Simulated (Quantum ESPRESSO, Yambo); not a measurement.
A series of runs on TiO2 (Anatase).

```
Ti O
1.0
    -1.89210    1.89210    4.75730
     1.89210   -1.89210    4.75730
     1.89210    1.89210   -4.75730
Ti O
2 4
Cartesian
  0.0000 0.0000 0.0000
  0.0000 1.8921 2.3786
  0.0000 0.0000 1.9800
  0.0000 1.8921 4.3586
  0.0000 1.8921 0.3987
  0.0000 0.0000 7.5346
```

The cell and positions come from the Crystallography Open Database and are kept as given unless a step says otherwise.

Gaps on the mesh. One mesh (4×4×4), Godby-Needs plasmon pole, 178 bands in every cell; hydrostatic strain per length. Fractional positions are the same in all cells. Program: Yambo 5.3.0.

```
 run  strain (%)  PBE gap (eV)  G0W0 gap (eV)
-2 %          -2         2.324          3.886
+0 %           0         2.189          3.672
+1 %           1         2.120          3.561
```

Q: Fit the last column against the strain by a straight line and predict the withheld run, -1 % (strain = -1). How good is the prediction?

Least squares: the means are x = -0.3333 and y = 3.706 eV; Σ(x − x̄)(y − ȳ) = -0.5034 and Σ(x − x̄)² = 4.667, so the slope is -0.1079.

G0W0: 3.670 −0.1079 x eV, with an r.m.s. residual of 0.001 eV. It predicts 3.778 eV; the run gave 3.780 eV, a miss of +0.002 eV, 1 % of the range of the series. The prediction is good.

At zero strain the slopes are −68 (PBE) and −108 (G0W0) meV per %. A change of 1 % in length is 3 % in volume, so the volume deformation potential of this gap is -3.60 eV in G0W0.

Limits: not at the basis limit.

Measured cost of this study's runs, whether or not they are used above (PBE, TiO2, 6 atoms, cutoff 76 Ry), on shared hosts:

| program | run | k-mesh | bands | hardware | runs | wall time |
| --- | --- | --- | --- | --- | --- | --- |
| Quantum ESPRESSO's pw.x | SCF | 8×8×8 | – | 4 MPI ranks of Arm Neoverse V1 | 4 | 1.9 to 2.3 min each |
| Quantum ESPRESSO's pw.x | states at fixed density | 4×4×4 | 178 | 4 MPI ranks of Arm Neoverse V1 | 4 | 45 to 49 s each |

Each time is that of one step. Some steps read the files of earlier runs, which need not all be listed here.

[Paths, hosts, dates, memory and timing lines, banners, echoed tables and standing remarks are left out of the program output.]

[Logs are printed without paths, hosts, clocks, repeated set-up lines and the standing remarks that a program may print on its own settings, such as how far it seeks lower states.]

[Runs of the session that timed out or met a known fault of the program may be left out.]

[Hosts, paths, dates, database ids (printed as entryN), source tags and the programs' standing remarks are cut or masked in the printed files.]

[This study's Quantum ESPRESSO runs used version 7.5.]
